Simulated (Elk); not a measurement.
# Which kernel shows the exciton? All-electron spectra of BeS (F-43m), part 2 of 2

Aim: the absorption spectrum of BeS (F-43m) from independent particles, RPA, two TDDFT kernels and the Bethe-Salpeter equation.

Elk 11.2.3 (patched build); PBE with a scissors shift, linear response and BSE, all-electron APW+lo. Known limits of the many-body steps: not at the basis limit; coarse k mesh; bindings not settled in the k mesh.

So far. Step 7 (Bootstrap kernel): ε(0) = 5.62, tallest peak 27.9 at 6.90 eV. Step 8 (Adiabatic LDA kernel): ε(0) = 5.14, tallest peak 21.1 at 7.95 eV.

The database entry behind the starting cell differs from later determinations by our own check (0.1 to 0.3 % short, probably kX units), so it need not match the best structure at ambient conditions.

### Step 10. BSE

Level of this step: Bethe-Salpeter equation on PBE with a scissors shift, all-electron APW+lo (Elk).

Light makes an electron and a hole together. The Bethe-Salpeter equation adds their screened attraction and their exchange, in a window of bands around the gap.

Input file elk.in:

```
tasks
  185
  186
  187

xctype
  20

rgkmax
  8.5

gmaxvr
  18.0

lmaxapw
  10

lmaxo
  8

nxlo
  2

lorbcnd
  .true.

autolinengy
  .true.

tshift
  .false.

ngridk
  4 4 4

vkloff
  0.05 0.15 0.25

nempty
  10

swidth
  0.00551

scissor
  0.03511

gmaxrf
  2.5

wplot
  312 100 0
  0.0 0.5736

optcomp
  1 1
  2 2
  3 3

nvbse
  3

ncbse
  3

sppath
  './'

avec
  0.0000000000 4.5825858522 4.5825858522
  4.5825858522 -0.0000000000 4.5825858522
  4.5825858522 4.5825858522 -0.0000000000

atoms
  2
  'Be.in'
  1
  0.0000000000 0.0000000000 0.0000000000
  'S.in'
  1
  0.2500000000 0.2500000000 0.2500000000
```

Launch:

```sh
$ OMP_NUM_THREADS=4 elk > log
```

Numbers of over 12 decimals in the logs are rounded to 6 here.

Log:

```text
┌─────────────────────────────────┐
│ Elk code version 11.2.3 started │
└─────────────────────────────────┘

Info(readinput): the functional depends on the density's gradient
 muffin-tin radial points multiplied by    2.00000
 (not where nrmtscf is given)

┌────────────────────┐
│ Current task : 185 │
└────────────────────┘
Info(checkmt): changed muffin-tin radius of species 1 (Be) from   1.8000 to   1.7634
Info(checkmt): changed muffin-tin radius of species 2 (S) from   2.2000 to   2.1552

Info(writehmlbse): setting up BSE Hamiltonian matrix
Info(hmlxbse): 1 of 64 k-points
Info(hmlxbse): 2 of 64 k-points
[... further progress lines ...]

Info(writehmlbse): BSE Hamiltonian matrix written to HMLBSE.OUT

┌────────────────────┐
│ Current task : 186 │
└────────────────────┘
Info(writeevbse): diagonalising the BSE Hamiltonian matrix

Info(writeevbse):
 BSE eigenvectors and eigenvalues written to EVBSE.OUT
 BSE eigenvalues written to EIGVAL_BSE.OUT

┌────────────────────┐
│ Current task : 187 │
└────────────────────┘

Info(dielectric_bse):
 dielectric tensor written to EPSILON_BSE_ij.OUT
 for components
  i = 1, j = 1
  i = 2, j = 2
  i = 3, j = 3

┌──────────────────┐
│ Elk code stopped │
└──────────────────┘
```

It took 28 s on 4 threads of Arm Neoverse V1, shared host; peak memory 0.11 GiB; 2 min of CPU time.

ε(0) = 5.92, tallest peak 35.6 at 6.10 eV; lowest state 5.905 eV.

Broadening 0.15 eV; scissors 0.96 eV from TB09; shifted mesh; transition window only; mean of xx, yy and zz. Limits: finite bands, cutoff and mesh; coarse k mesh; exciton not shown settled in the k mesh. ε₂, BSE against photon energy; read off at these points:

photon energy (eV), ε₂, BSE and a bar:
```
     0.00        0.0 
     0.50        0.0 
     1.00        0.0 
     1.50        0.1 
     2.00        0.1 
     2.50        0.1 
     3.00        0.2 
     3.50        0.2 
     4.00        0.4 
     4.50        0.6 
     5.00        1.2 #
     5.50        3.6 ###
     6.00       30.1 #########################
     6.10       35.5 ##############################
     6.50       18.6 ################
     7.00       13.5 ###########
     7.50        8.4 #######
     8.00        6.9 ######
     8.50        4.0 ###
     9.00        1.8 ##
     9.50        2.1 ##
    10.00        2.9 ##
    10.50        2.7 ##
    11.00        2.7 ##
    11.50        1.6 #
    12.00        1.5 #
    12.50        1.1 #
    13.00        0.8 #
    13.50        0.5 
    14.00        0.3 
    14.50        0.1 
    15.00        0.1 
    15.50        0.1
```

### Step 11. BSE, triplet (no exchange term)

elk.in, as its differences from that of step 10:

```diff
@@ -65,2 +65,5 @@
 
+hxbse
+  .false.
+
 sppath
```

Launch:

```sh
$ OMP_NUM_THREADS=4 elk > log
```

Log:

```text
┌─────────────────────────────────┐
│ Elk code version 11.2.3 started │
└─────────────────────────────────┘

Info(readinput): the functional depends on the density's gradient
 muffin-tin radial points multiplied by    2.00000
 (not where nrmtscf is given)

┌────────────────────┐
│ Current task : 185 │
└────────────────────┘
Info(checkmt): changed muffin-tin radius of species 1 (Be) from   1.8000 to   1.7634
Info(checkmt): changed muffin-tin radius of species 2 (S) from   2.2000 to   2.1552

Info(writehmlbse): setting up BSE Hamiltonian matrix
Info(hmldbse): 1 of 64 k-points
Info(hmldbse): 2 of 64 k-points
[... further progress lines ...]

Info(writehmlbse): BSE Hamiltonian matrix written to HMLBSE.OUT

┌────────────────────┐
│ Current task : 186 │
└────────────────────┘
Info(writeevbse): diagonalising the BSE Hamiltonian matrix

Info(writeevbse):
 BSE eigenvectors and eigenvalues written to EVBSE.OUT
 BSE eigenvalues written to EIGVAL_BSE.OUT

┌────────────────────┐
│ Current task : 187 │
└────────────────────┘

Info(dielectric_bse):
 dielectric tensor written to EPSILON_BSE_ij.OUT
 for components
  i = 1, j = 1
  i = 2, j = 2
  i = 3, j = 3

┌──────────────────┐
│ Elk code stopped │
└──────────────────┘
```

Wall time 20 s (4 threads); peak memory 0.11 GiB.

The lowest triplet lies at 5.773 eV; without spin-orbit coupling triplets are dark, so no spectrum is read.

### Step 12. BSE, no direct term

elk.in, as its differences from that of step 11:

```diff
@@ -65,3 +65,3 @@
 
-hxbse
+hdbse
   .false.
```

Launch:

```sh
$ OMP_NUM_THREADS=4 elk > log
```

Log:

```text
┌─────────────────────────────────┐
│ Elk code version 11.2.3 started │
└─────────────────────────────────┘

Info(readinput): the functional depends on the density's gradient
 muffin-tin radial points multiplied by    2.00000
 (not where nrmtscf is given)

┌────────────────────┐
│ Current task : 185 │
└────────────────────┘
Info(checkmt): changed muffin-tin radius of species 1 (Be) from   1.8000 to   1.7634
Info(checkmt): changed muffin-tin radius of species 2 (S) from   2.2000 to   2.1552

Info(writehmlbse): setting up BSE Hamiltonian matrix
Info(hmlxbse): 1 of 64 k-points
Info(hmlxbse): 2 of 64 k-points
[... further progress lines ...]

Info(writehmlbse): BSE Hamiltonian matrix written to HMLBSE.OUT

┌────────────────────┐
│ Current task : 186 │
└────────────────────┘
Info(writeevbse): diagonalising the BSE Hamiltonian matrix

Info(writeevbse):
 BSE eigenvectors and eigenvalues written to EVBSE.OUT
 BSE eigenvalues written to EIGVAL_BSE.OUT

┌────────────────────┐
│ Current task : 187 │
└────────────────────┘

Info(dielectric_bse):
 dielectric tensor written to EPSILON_BSE_ij.OUT
 for components
  i = 1, j = 1
  i = 2, j = 2
  i = 3, j = 3

┌──────────────────┐
│ Elk code stopped │
└──────────────────┘
```

The job ended after 8.8 s (4 threads; peak memory 0.11 GiB).

ε(0) = 4.87, tallest peak 20.1 at 8.00 eV; lowest state 6.573 eV.

### Step 13. BSE, fewer transitions

elk.in, as its differences from that of step 12:

```diff
@@ -60,9 +60,6 @@
 nvbse
-  3
+  2
 
 ncbse
-  3
-
-hdbse
-  .false.
+  2
```

Launch:

```sh
$ OMP_NUM_THREADS=4 elk > log
```

Log:

```text
┌─────────────────────────────────┐
│ Elk code version 11.2.3 started │
└─────────────────────────────────┘

Info(readinput): the functional depends on the density's gradient
 muffin-tin radial points multiplied by    2.00000
 (not where nrmtscf is given)

┌────────────────────┐
│ Current task : 185 │
└────────────────────┘
Info(checkmt): changed muffin-tin radius of species 1 (Be) from   1.8000 to   1.7634
Info(checkmt): changed muffin-tin radius of species 2 (S) from   2.2000 to   2.1552

Info(writehmlbse): setting up BSE Hamiltonian matrix
Info(hmlxbse): 1 of 64 k-points
Info(hmlxbse): 2 of 64 k-points
[... further progress lines ...]

Info(writehmlbse): BSE Hamiltonian matrix written to HMLBSE.OUT

┌────────────────────┐
│ Current task : 186 │
└────────────────────┘
Info(writeevbse): diagonalising the BSE Hamiltonian matrix

Info(writeevbse):
 BSE eigenvectors and eigenvalues written to EVBSE.OUT
 BSE eigenvalues written to EIGVAL_BSE.OUT

┌────────────────────┐
│ Current task : 187 │
└────────────────────┘

Info(dielectric_bse):
 dielectric tensor written to EPSILON_BSE_ij.OUT
 for components
  i = 1, j = 1
  i = 2, j = 2
  i = 3, j = 3

┌──────────────────┐
│ Elk code stopped │
└──────────────────┘
```

Run time: 21 s. Hardware: 4 threads; peak memory 0.1 GiB; 88 s of CPU time.

ε(0) = 5.12, tallest peak 31.2 at 6.20 eV; lowest state 5.924 eV.

### Step 14. BSE, beyond Tamm-Dancoff

elk.in, as its differences from that of step 13:

```diff
@@ -60,6 +60,9 @@
 nvbse
-  2
+  3
 
 ncbse
-  2
+  3
+
+bsefull
+  .true.
```

Launch:

```sh
$ OMP_NUM_THREADS=4 elk > log
```

Log:

```text
┌─────────────────────────────────┐
│ Elk code version 11.2.3 started │
└─────────────────────────────────┘

Info(readinput): the functional depends on the density's gradient
 muffin-tin radial points multiplied by    2.00000
 (not where nrmtscf is given)

┌────────────────────┐
│ Current task : 185 │
└────────────────────┘
Info(checkmt): changed muffin-tin radius of species 1 (Be) from   1.8000 to   1.7634
Info(checkmt): changed muffin-tin radius of species 2 (S) from   2.2000 to   2.1552

Info(writehmlbse): setting up BSE Hamiltonian matrix
Info(hmlxbse): 1 of 64 k-points
Info(hmlxbse): 3 of 64 k-points
[... further progress lines ...]

Info(writehmlbse): BSE Hamiltonian matrix written to HMLBSE.OUT

┌────────────────────┐
│ Current task : 186 │
└────────────────────┘
Info(writeevbse): diagonalising the BSE Hamiltonian matrix

Info(writeevbse):
 BSE eigenvectors and eigenvalues written to EVBSE.OUT
 BSE eigenvalues written to EIGVAL_BSE.OUT

┌────────────────────┐
│ Current task : 187 │
└────────────────────┘

Info(dielectric_bse):
 dielectric tensor written to EPSILON_BSE_ij.OUT
 for components
  i = 1, j = 1
  i = 2, j = 2
  i = 3, j = 3

┌──────────────────┐
│ Elk code stopped │
└──────────────────┘
```

The job ended after 48 s (4 threads; peak memory 0.14 GiB; 2.9 min of CPU time).

ε(0) = 5.94, tallest peak 36.3 at 6.10 eV; lowest state 5.904 eV.

### Step 15. BSE, no conduction bands

elk.in, as its differences from that of step 14:

```diff
@@ -63,6 +63,3 @@
 ncbse
-  3
-
-bsefull
-  .true.
+  0
```

Launch:

```sh
$ OMP_NUM_THREADS=4 elk > log
```

Log:

```text
┌─────────────────────────────────┐
│ Elk code version 11.2.3 started │
└─────────────────────────────────┘

Info(readinput): the functional depends on the density's gradient
 muffin-tin radial points multiplied by    2.00000
 (not where nrmtscf is given)

┌────────────────────┐
│ Current task : 185 │
└────────────────────┘
Info(checkmt): changed muffin-tin radius of species 1 (Be) from   1.8000 to   1.7634
Info(checkmt): changed muffin-tin radius of species 2 (S) from   2.2000 to   2.1552

Error(genidxbse): invalid number of valence or conduction transition states : 3 0
```

Wall time 0.34 s (4 threads); peak memory 0.08 GiB.

The run stopped with an error after 0.34 s.

The program's words: Error(genidxbse): invalid number of valence or conduction transition states : 3 0

The fault put into this input: no conduction bands.

### Step 16. The spectra together

All on the shifted 4×4×4 mesh, broadened by 0.15 eV. Times are wall times on 4 threads of Arm Neoverse V1, shared host, good to a factor of about two. BSE times leave out the screening step.

| level | ε(0) | tallest peak (eV) | height | lowest state (eV) | binding (eV) | time |
| --- | --- | --- | --- | --- | --- | --- |
| independent particles | 5.62 | 7.85 | 26.9 | - | - | 1.2 s |
| RPA with local fields | 5.00 | 7.95 | 19.8 | - | - | 1.8 s |
| bootstrap kernel | 5.62 | 6.90 | 27.9 | - | - | 1.9 s |
| adiabatic LDA kernel | 5.14 | 7.95 | 21.1 | - | - | 2.7 s |
| BSE | 5.92 | 6.10 | 35.6 | 5.905 | 0.654 | 28 s |
| BSE, triplet (no exchange term) | - | - | - | 5.773 | 0.786 | 20 s |
| BSE, no direct term | 4.87 | 8.00 | 20.1 | 6.573 | -0.013 | 8.8 s |
| BSE, fewer transitions | 5.12 | 6.20 | 31.2 | 5.924 | 0.635 | 21 s |
| BSE, beyond Tamm-Dancoff | 5.94 | 6.10 | 36.3 | 5.904 | 0.656 | 48 s |

### Step 17. Results

| Item | Value |
| --- | --- |
| PBE gap | 3.11 eV |
| TB09 gap | 4.19 eV (loop not fully converged; the shift rests on it) |
| lowest exciton, BSE | 5.91 eV (not settled in the k mesh) |
| kernel nearest to BSE | bootstrap kernel |

**Reading.** Judged by the weight under ε₂ up to 1 eV above the direct gap, bootstrap kernel comes nearest to BSE (71 % of it); the others hold 45 % (independent particles), 37 % (adiabatic LDA kernel) and 35 % (RPA with local fields). BSE puts the lowest exciton at 5.91 eV, 0.65 eV under the least direct gap on this mesh; one mesh cell's Coulomb term is 0.67 eV, so the binding is not shown settled. Local fields lower ε(0) from 5.62 to 5.00. BSE gives 5.92 from its narrow window of bands, against 4.87 without the direct term. No kernel puts its tallest peak under the direct gap; smaller peaks under it are not judged by this test. The variant «triplet (no exchange term)» moves the lowest state by −0.132 eV. The variant «no direct term» moves the lowest state by +0.668 eV. The variant «fewer transitions» moves the lowest state by +0.019 eV. The variant «beyond Tamm-Dancoff» moves the lowest state by −0.001 eV. The mesh is coarse, so peak shapes are jagged and only trends between levels carry over. The shifted mesh breaks the symmetry, so axes that should agree can differ.

[Paths, hosts, dates, memory and timing lines, banners, echoed tables and standing remarks are left out of the program output.]

[Logs are printed without paths, hosts, clocks, repeated set-up lines and the standing remarks that a program may print on its own settings, such as how far it seeks lower states.]

[Runs of the session that timed out or met a known fault of the program may be left out.]

[Hosts, paths, dates, database ids (printed as entryN), source tags and the programs' standing remarks are cut or masked in the printed files.]
